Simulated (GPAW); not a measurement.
# NbInO4 (P2/c): G0W0 on several meshes in GPAW

How does the mesh move the gap of NbInO4 (P2/c)?

Calculated with GPAW 26.7.0; LDA and many-body steps on it, plane waves.

## (1) The starting structure

The structure is monoclinic, space group P2/c (No. 13). The conventional cell has a = 4.835 Å, b = 5.771 Å, c = 5.144 Å, α = 90.00°, β = 91.13°, γ = 90.00°. Nearest to Nb lie 6 O at 1.88 to 2.15 Å. Nearest to In lie 6 O at 2.10 to 2.23 Å. Nearest to O lie 1 Nb at 1.88 Å and 2 In at 2.15 to 2.23 Å. O has 2 Nb at 1.98 to 2.15 Å and 1 In at 2.10 Å nearest. Farther neighbours and most contacts between anions are not listed.

Coordinates:

```cif
data_structure
_symmetry_space_group_name_H-M 'P 1'
_symmetry_Int_Tables_number 1
_cell_length_a 4.8355
_cell_length_b 5.7709
_cell_length_c 5.1440
_cell_angle_alpha 90.000
_cell_angle_beta 91.130
_cell_angle_gamma 90.000
_cell_volume 143.52
loop_
_atom_site_label
_atom_site_type_symbol
_atom_site_fract_x
_atom_site_fract_y
_atom_site_fract_z
_atom_site_occupancy
Nb1 Nb 0.00000 0.17790 0.25000 1
Nb2 Nb 0.00000 0.82210 0.75000 1
In3 In 0.50000 0.68250 0.25000 1
In4 In 0.50000 0.31750 0.75000 1
O5 O 0.26000 0.61800 0.90100 1
O6 O 0.74000 0.61800 0.59900 1
O7 O 0.74000 0.38200 0.09900 1
O8 O 0.26000 0.38200 0.40100 1
O9 O 0.21700 0.89800 0.43800 1
O10 O 0.78300 0.89800 0.06200 1
O11 O 0.78300 0.10200 0.56200 1
O12 O 0.21700 0.10200 0.93800 1
```

The cell and positions come from the Crystallography Open Database and are kept as given unless a step says otherwise.

## (2) Empty states on the mesh, 4×2×4 mesh, 335 bands

This step: GPAW 26.7.0; DFT, LDA, plane waves, PAW.

The sums over transitions need many empty states on a uniform mesh; this step solves for them.

Contents of run.py:

```python
import json
import numpy as np
from gpaw.mpi import world
from gpaw import GPAW

calc = GPAW('gs.gpw').fixed_density(kpts={'size': (4, 2, 4), 'gamma': True},
    nbands=390,
    convergence={'bands': 335},
    txt='nscf.txt')
calc.write('full.gpw', mode='all')
res = {}
kpts = calc.get_ibz_k_points()
res['kpts'] = kpts
res['eigenvalues'] = [calc.get_eigenvalues(kpt=k) for k in range(len(kpts))]
res['n_electrons'] = calc.get_number_of_electrons()

if world.rank == 0:
    with open('result.json', 'w') as f:
        json.dump(res, f, default=lambda x: x.tolist())
```

On the command line:

```
> mpirun -n 4 gpaw python run.py
```

Numbers of over 12 decimals in the logs are rounded to 6 here.

Log:

```text
Diagonalizing LCAO Hamiltonian
Converting LCAO to pw mode
convergence criteria:
- Maximum integral of absolute [eigenst]ate change: 4e-08 eV^2 / valence electron
maximum number of iterations: 100

SCF iterations
|iter     |     time |      energy | eigst |  dens |
|iter:   1|  |             | +4.16 |       |
|iter:   2|  |             | +2.98 |       |
|iter:   3|  |             | +1.89 |       |
[...]
|iter:  14|  |             | -6.78 |       |
|iter:  15|  |             | -7.18 |       |
|iter:  16|  |             | -7.60c|       |
SCF steps: 16
  __  _  _
 | _ |_)|_||  |
 |__||  | ||/\| - 26.7.0

Input parameters:
  mode=PW(ecut=600.0),
  convergence={'bands': 335},
  gpts=array([28, 35, 30]),
  kpts=MonkhorstPack(size=(4, 2, 4), gamma=True),
  maxiter=100,
  nbands=390,
  occupations=Occupations(name='fermi-dirac', width=0.001, fixmagmom=False),
  parallel={},
  xc=XC(name='LDA')
# Writing to full.gpw (mode='all')
  [... matrices ...]
```

It took 3.3 min on 4 MPI ranks of AMD EPYC 9R45, shared host; peak memory 2.1 GiB; 13 min of CPU time.

Numbers from this step:

| Property | Result |
| --- | --- |
| gap | 3.239 eV |
| k of the valence top | 0.25, 0, -0.25 |
| k of the conduction bottom | 0.25, 0, 0.5 |
| least direct gap | 3.351 eV |
| k points computed | 20 |
| lowest point of the top converged band, above the valence top | 82.6984 eV |

On this mesh the gap is 3.239 eV.

## (3) 4×2×4

G0W0 replaces the xc potential by the self-energy, built once from these orbitals. Only a window of levels is corrected, while the sums run over the empty bands that the input names.

This step: G0W0 on LDA, plane waves, PAW.

Contents of run.py:

```python
import json
import numpy as np
from gpaw.mpi import world
from gpaw.response.g0w0 import G0W0

gw = G0W0('full.gpw',
    filename='gw',
    kpts=[0, 3, 6, 9],
    bands=(48, 52),
    ecut=60,
    nbands=151,
    integrate_gamma='WS',
    ppa=True)
gw.calculate()
res = {mode: {k: v for k, v in r.items() if k != 'sigma_eskwn'}
       for mode, r in gw.all_results.items()}

if world.rank == 0:
    with open('result.json', 'w') as f:
        json.dump(res, f, default=lambda x: x.tolist())
```

On the command line:

```
> mpirun -n 4 gpaw python run.py
```

Log:

```text
Using integrator: PointIntegrator
FrequencyGridDescriptor(from 0.000+0.000j to 0.000+27.211j eV, 2 points)
Nonperiodic BCs:  [False False False]
Using integrator: PointIntegrator
FrequencyGridDescriptor(from 0.000+0.000j to 0.000+27.211j eV, 2 points)
Nonperiodic BCs:  [False False False]
  ___  _ _ _
 |   || | | |
 | | || | | |
 |__ ||_____|
 |___|

BZ k-points: Symmetries present (total): 2

  [... matrices ...]
32 k-points: 4 x 2 x 4 Monkhorst-Pack grid + [1/8,1/4,1/8]
20 k-points in the irreducible part of the Brillouin zone
       k-points in crystal coordinates                weights
   0:     0.00000000    0.00000000    0.00000000          1/32
   1:     0.00000000    0.00000000    0.25000000          2/32
   2:     0.00000000    0.00000000    0.50000000          1/32
   3:     0.00000000    0.50000000    0.00000000          1/32
   4:     0.00000000    0.50000000    0.25000000          2/32
   5:     0.00000000    0.50000000    0.50000000          1/32
   6:     0.25000000    0.00000000   -0.25000000          2/32
   7:     0.25000000    0.00000000    0.00000000          2/32
   8:     0.25000000    0.00000000    0.25000000          2/32
   9:     0.25000000    0.00000000    0.50000000          2/32
          ...
  19:     0.50000000    0.50000000    0.50000000          1/32

Distributing spins, k-points and bands (1 x 4 x 4) over 4 processes
Number of blocks: 1

Quasi particle states:
k-points (IBZ indices): [0, 3, 6, 9]
Band range: (48, 52)
  [... matrices ...]
Computational parameters:
Plane wave cut-off: 60 eV
Number of bands: 151
Coulomb cutoff: None
Broadening: 0.1 eV

fxc modes: GW
Kernel: RPA
Using Godby-Needs plasmon-pole approximation:
  Fitting energy: i*E0, E0 = 1.000 Hartree
Summing all q:

Calculating screened Coulomb potential
No Coulomb truncation
FrequencyGridDescriptor(from 0.000+0.000j to 0.000+27.211j eV, 2 points)
Removing empty qpoint cache files...

Calculating chi0 body with:
    Ground state adapter containing:
    Number of spins: 1
    Number of kpoints: 32
    Number of irreducible kpoints: 20
    Number of completely occupied states: 50
    Number of partially occupied states: 50
    Occupied states memory: 22.430419921875 M / cpu

    Linear response parametrization:
    q_c: [0.0, 0.0, 0.0]
    Number of frequency points: 2
    Planewave cutoff: 60.0
    Number of bands: 151
    Number of planewaves: 147
    Broadening (eta): 1e-06
    comm.size: 4
    kncomm.size: 4
    blockcomm.size: 1

    Memory estimate of potentially large arrays:
        chi0_wGG: 0.659454 M / cpu
Integrating chi0 body.

Symmetries of q_c:
    Direct symmetries (Uq -> q): 2
    Indirect symmetries (TUq -> q): 0
In total 2 allowed symmetries.

  [... matrices ...]
20 groups of equivalent kpoints. 37.5% reduction.

Integral kind: response function
Integrating chi0 head and wings.

Symmetries of q_c:
    Direct symmetries (Uq -> q): 2
    Indirect symmetries (TUq -> q): 0
In total 2 allowed symmetries.

  [... matrices ...]
20 groups of equivalent kpoints. 37.5% reduction.

Integral kind: response function wings

Calculating chi0 body with:
    Ground state adapter containing:
    Number of spins: 1
    Number of kpoints: 32
    Number of irreducible kpoints: 20
    Number of completely occupied states: 50
    Number of partially occupied states: 50
    Occupied states memory: 22.430419921875 M / cpu

    Linear response parametrization:
[... the further q-points ...]

Results:
f:      Occupation numbers
eps:     KS-eigenvalues [eV]
vxc:     KS vxc [eV]
exx:     Exact exchange [eV]
sigma:   Self-energies [eV]
dsigma:  Self-energy derivatives
Z:       Renormalization factors
qp:      QP-energies [eV]

k-point 0 (0): (0.000, 0.000, 0.000)                GW
band       f     eps     vxc     exx   sigma  dsigma       Z      qp
                                                                   GW
  48   1.000   4.957 -20.875 -25.784   5.016  -0.292   0.774   5.040
  49   1.000   4.994 -20.841 -25.920   5.126  -0.294   0.773   5.030
  50   0.000   8.619 -19.519 -13.612  -3.360  -0.224   0.817  10.700
  51   0.000   9.060 -19.432 -13.800  -3.268  -0.223   0.818  10.994

k-point 1 (3): (0.000, 0.500, 0.000)                GW
band       f     eps     vxc     exx   sigma  dsigma       Z      qp
                                                                   GW
  48   1.000   4.768 -20.573 -25.540   4.998  -0.293   0.773   4.792
  49   1.000   5.079 -21.656 -26.410   4.908  -0.285   0.778   5.199
[...]
k-point 2 (6): (0.250, 0.000, -0.250)                GW
band       f     eps     vxc     exx   sigma  dsigma       Z      qp
                                                                   GW
[...]
k-point 3 (9): (0.250, 0.000, 0.500)                GW
band       f     eps     vxc     exx   sigma  dsigma       Z      qp
                                                                   GW
[...]
49   1.000   4.954 -20.900 -25.824   5.007  -0.292   0.774   5.018
  50   0.000   8.371 -19.266 -13.288  -3.471  -0.217   0.822  10.430
  51   0.000   9.012 -20.151 -13.928  -3.615  -0.226   0.816  11.139
```

Wall time 2.7 min (4 MPI ranks); peak memory 3.1 GiB; 11 min of CPU time.

Numbers from this step:

```yaml
g0w0_gap_on_the_mesh: 5.206 eV
least_direct_g0w0_gap_on_the_computed_points: 5.394 eV
z_at_the_valence_top: 0.7755
z_at_the_conduction_bottom: 0.8216
starting_gap_on_the_mesh: 3.239 eV
k_of_the_valence_top: 0.25, 0, -0.25
k_of_the_conduction_bottom: 0.25, 0, 0.5
```

The gap on the mesh goes from 3.24 eV to 5.21 eV, a correction of +1.97 eV.

## (4) Empty states on the mesh, 2×2×2 mesh, 161 bands

This step: DFT, LDA, plane waves, PAW.

Contents of run.py:

```python
import json
import numpy as np
from gpaw.mpi import world
from gpaw import GPAW

calc = GPAW('gs.gpw').fixed_density(kpts={'size': (2, 2, 2), 'gamma': True},
    nbands=187,
    convergence={'bands': 161},
    txt='nscf.txt')
calc.write('full.gpw', mode='all')
res = {}
kpts = calc.get_ibz_k_points()
res['kpts'] = kpts
res['eigenvalues'] = [calc.get_eigenvalues(kpt=k) for k in range(len(kpts))]
res['n_electrons'] = calc.get_number_of_electrons()

if world.rank == 0:
    with open('result.json', 'w') as f:
        json.dump(res, f, default=lambda x: x.tolist())
```

On the command line:

```
> mpirun -n 4 gpaw python run.py
```

Log:

```text
Diagonalizing LCAO Hamiltonian
Converting LCAO to pw mode
convergence criteria:
- Maximum integral of absolute [eigenst]ate change: 4e-08 eV^2 / valence electron
maximum number of iterations: 100

SCF iterations
|iter     |     time |      energy | eigst |  dens |
|iter:   1|  |             | +3.59 |       |
|iter:   2|  |             | +2.29 |       |
|iter:   3|  |             | +1.22 |       |
[...]
|iter:  12|  |             | -6.74 |       |
|iter:  13|  |             | -7.17 |       |
|iter:  14|  |             | -7.62c|       |
SCF steps: 14
  __  _  _
 | _ |_)|_||  |
 |__||  | ||/\| - 26.7.0

Input parameters:
  mode=PW(ecut=600.0),
  convergence={'bands': 161},
  gpts=array([28, 35, 30]),
  kpts=MonkhorstPack(size=(2, 2, 2), gamma=True),
  maxiter=100,
  nbands=187,
  occupations=Occupations(name='fermi-dirac', width=0.001, fixmagmom=False),
  parallel={},
  xc=XC(name='LDA')
# Writing to full.gpw (mode='all')
  [... matrices ...]

timing:  # [seconds]
  Total: 0.074  # ━━━━━━━━━━━━━━━━━━━━━━━━━━━━━━━━━━━━━━━━━━━━━━━━━━━━━━━━━━━
```

It took 26 s on 4 MPI ranks; peak memory 1.4 GiB; 1.7 min of CPU time.

Numbers from this step:

```
gap                                                           : 3.316 eV
k of the valence top                                          : 0.5, 0, 0
k of the conduction bottom                                    : 0, 0.5, 0
least direct gap                                              : 3.351 eV
k points computed                                             : 8
lowest point of the top converged band, above the valence top : 43.14 eV
```

On this mesh the gap is 3.316 eV.

## (5) 2×2×2

This step: G0W0 on LDA, plane waves, PAW.

Contents of run.py:

```python
import json
import numpy as np
from gpaw.mpi import world
from gpaw.response.g0w0 import G0W0

gw = G0W0('full.gpw',
    filename='gw',
    kpts=[0, 2, 4],
    bands=(48, 52),
    ecut=60,
    nbands=151,
    integrate_gamma='WS',
    ppa=True)
gw.calculate()
res = {mode: {k: v for k, v in r.items() if k != 'sigma_eskwn'}
       for mode, r in gw.all_results.items()}

if world.rank == 0:
    with open('result.json', 'w') as f:
        json.dump(res, f, default=lambda x: x.tolist())
```

On the command line:

```
> mpirun -n 4 gpaw python run.py
```

Log:

```text
Using integrator: PointIntegrator
FrequencyGridDescriptor(from 0.000+0.000j to 0.000+27.211j eV, 2 points)
Nonperiodic BCs:  [False False False]
Using integrator: PointIntegrator
FrequencyGridDescriptor(from 0.000+0.000j to 0.000+27.211j eV, 2 points)
Nonperiodic BCs:  [False False False]
  ___  _ _ _
 |   || | | |
 | | || | | |
 |__ ||_____|
 |___|

BZ k-points: Symmetries present (total): 2

  [... matrices ...]
8 k-points: 2 x 2 x 2 Monkhorst-Pack grid + [1/4,1/4,1/4]
8 k-points in the irreducible part of the Brillouin zone
       k-points in crystal coordinates                weights
   0:     0.00000000    0.00000000    0.00000000          1/8
   1:     0.00000000    0.00000000    0.50000000          1/8
   2:     0.00000000    0.50000000    0.00000000          1/8
[...]
6:     0.50000000    0.50000000    0.00000000          1/8
   7:     0.50000000    0.50000000    0.50000000          1/8

Distributing spins, k-points and bands (1 x 3 x 4) over 4 processes
Number of blocks: 1

Quasi particle states:
k-points (IBZ indices): [0, 2, 4]
Band range: (48, 52)
  [... matrices ...]
Computational parameters:
Plane wave cut-off: 60 eV
Number of bands: 151
Coulomb cutoff: None
Broadening: 0.1 eV

fxc modes: GW
Kernel: RPA
Using Godby-Needs plasmon-pole approximation:
  Fitting energy: i*E0, E0 = 1.000 Hartree
Summing all q:

Calculating screened Coulomb potential
No Coulomb truncation
FrequencyGridDescriptor(from 0.000+0.000j to 0.000+27.211j eV, 2 points)
Removing empty qpoint cache files...

Calculating chi0 body with:
    Ground state adapter containing:
    Number of spins: 1
    Number of kpoints: 8
    Number of irreducible kpoints: 8
    Number of completely occupied states: 50
    Number of partially occupied states: 50
[...]
chi0_wGG: 0.659454 M / cpu
Integrating chi0 body.

Symmetries of q_c:
    Direct symmetries (Uq -> q): 2
    Indirect symmetries (TUq -> q): 0
In total 2 allowed symmetries.

  [... matrices ...]
8 groups of equivalent kpoints. 0.0% reduction.

Integral kind: response function
Integrating chi0 head and wings.

Symmetries of q_c:
    Direct symmetries (Uq -> q): 2
    Indirect symmetries (TUq -> q): 0
In total 2 allowed symmetries.

  [... matrices ...]
8 groups of equivalent kpoints. 0.0% reduction.

Integral kind: response function wings

Calculating chi0 body with:
    Ground state adapter containing:
    Number of spins: 1
    Number of kpoints: 8
    Number of irreducible kpoints: 8
    Number of completely occupied states: 50
    Number of partially occupied states: 50
    Occupied states memory: 22.430419921875 M / cpu

    Linear response parametrization:
[... the further q-points ...]

Results:
f:      Occupation numbers
eps:     KS-eigenvalues [eV]
vxc:     KS vxc [eV]
exx:     Exact exchange [eV]
sigma:   Self-energies [eV]
dsigma:  Self-energy derivatives
Z:       Renormalization factors
qp:      QP-energies [eV]

k-point 0 (0): (0.000, 0.000, 0.000)                GW
band       f     eps     vxc     exx   sigma  dsigma       Z      qp
                                                                   GW
  48   1.000   4.957 -20.875 -25.847   5.055  -0.292   0.774   5.021
  49   1.000   4.994 -20.841 -25.937   5.133  -0.295   0.772   5.022
  50   0.000   8.619 -19.519 -13.610  -3.355  -0.224   0.817  10.705
[...]
k-point 1 (2): (0.000, 0.500, 0.000)                GW
band       f     eps     vxc     exx   sigma  dsigma       Z      qp
                                                                   GW
[...]
k-point 2 (4): (0.500, 0.000, 0.000)                GW
band       f     eps     vxc     exx   sigma  dsigma       Z      qp
                                                                   GW
[...]
50   0.000   9.022 -20.638 -13.954  -3.868  -0.235   0.809  11.301
  51   0.000   9.070 -20.050 -13.725  -3.641  -0.234   0.810  11.246
```

Elapsed: 25 s, on 4 MPI ranks; peak memory 1.8 GiB.

Numbers from this step:

| Quantity | Value |
| --- | --- |
| G0W0 gap on the points computed | 5.423 eV |
| least direct G0W0 gap on the computed points | 5.423 eV |
| Z at the valence top | 0.7776 |
| Z at the conduction bottom | 0.8189 |
| starting gap on the mesh | 3.316 eV |
| k of the valence top | 0, 0.5, 0 |
| k of the conduction bottom | 0, 0.5, 0 |

Against G0W0 in GPAW (4×2×4 mesh, 151 bands, screening to 60 eV, Godby-Needs plasmon pole), the gap moves by +0.217 eV.

## (6) The runs together

Times are wall times on 4 MPI ranks of AMD EPYC 9R45, shared host, good to a factor of about two.

```
  run   mesh  bands  screening cutoff (eV)  DFT gap (eV)  gap on the mesh (eV)  direct (eV)     time
4×2×4  4×2×4    151                     60         3.239                 5.206        5.394  2.7 min
2×2×2  2×2×2    151                     60         3.316                 5.423        5.423     25 s
```

## (7) What came out

```yaml
4x2x4: 5.206 eV
2x2x2: 5.423 eV
known_limits: not at the basis limit; no spin-orbit coupling; coarse k mesh
```

**Reading.** 2×2×2: +0.217 eV against 4×2×4, +0.078 eV of it in the start. Bands and cutoff are finite, so the gap is not at the basis limit. The miss can reach some tenths of an eV and take either sign; the mesh is an error of its own. These stock PAW sets were not made for GW. The 4×2×4 mesh is coarse for this cell, which bears on the long-range parts of exchange and screening. The many-body steps are scalar-relativistic: spin-orbit coupling is not in them.

[Paths, hosts, dates, memory and timing lines, banners, echoed tables and standing remarks are left out of the program output.]

[Logs are printed without paths, hosts, clocks, repeated set-up lines and the standing remarks that a program may print on its own settings, such as how far it seeks lower states.]

[Runs of the session that timed out or met a known fault of the program may be left out.]

[Hosts, paths, dates, database ids (printed as entryN), source tags and the programs' standing remarks are cut or masked in the printed files.]
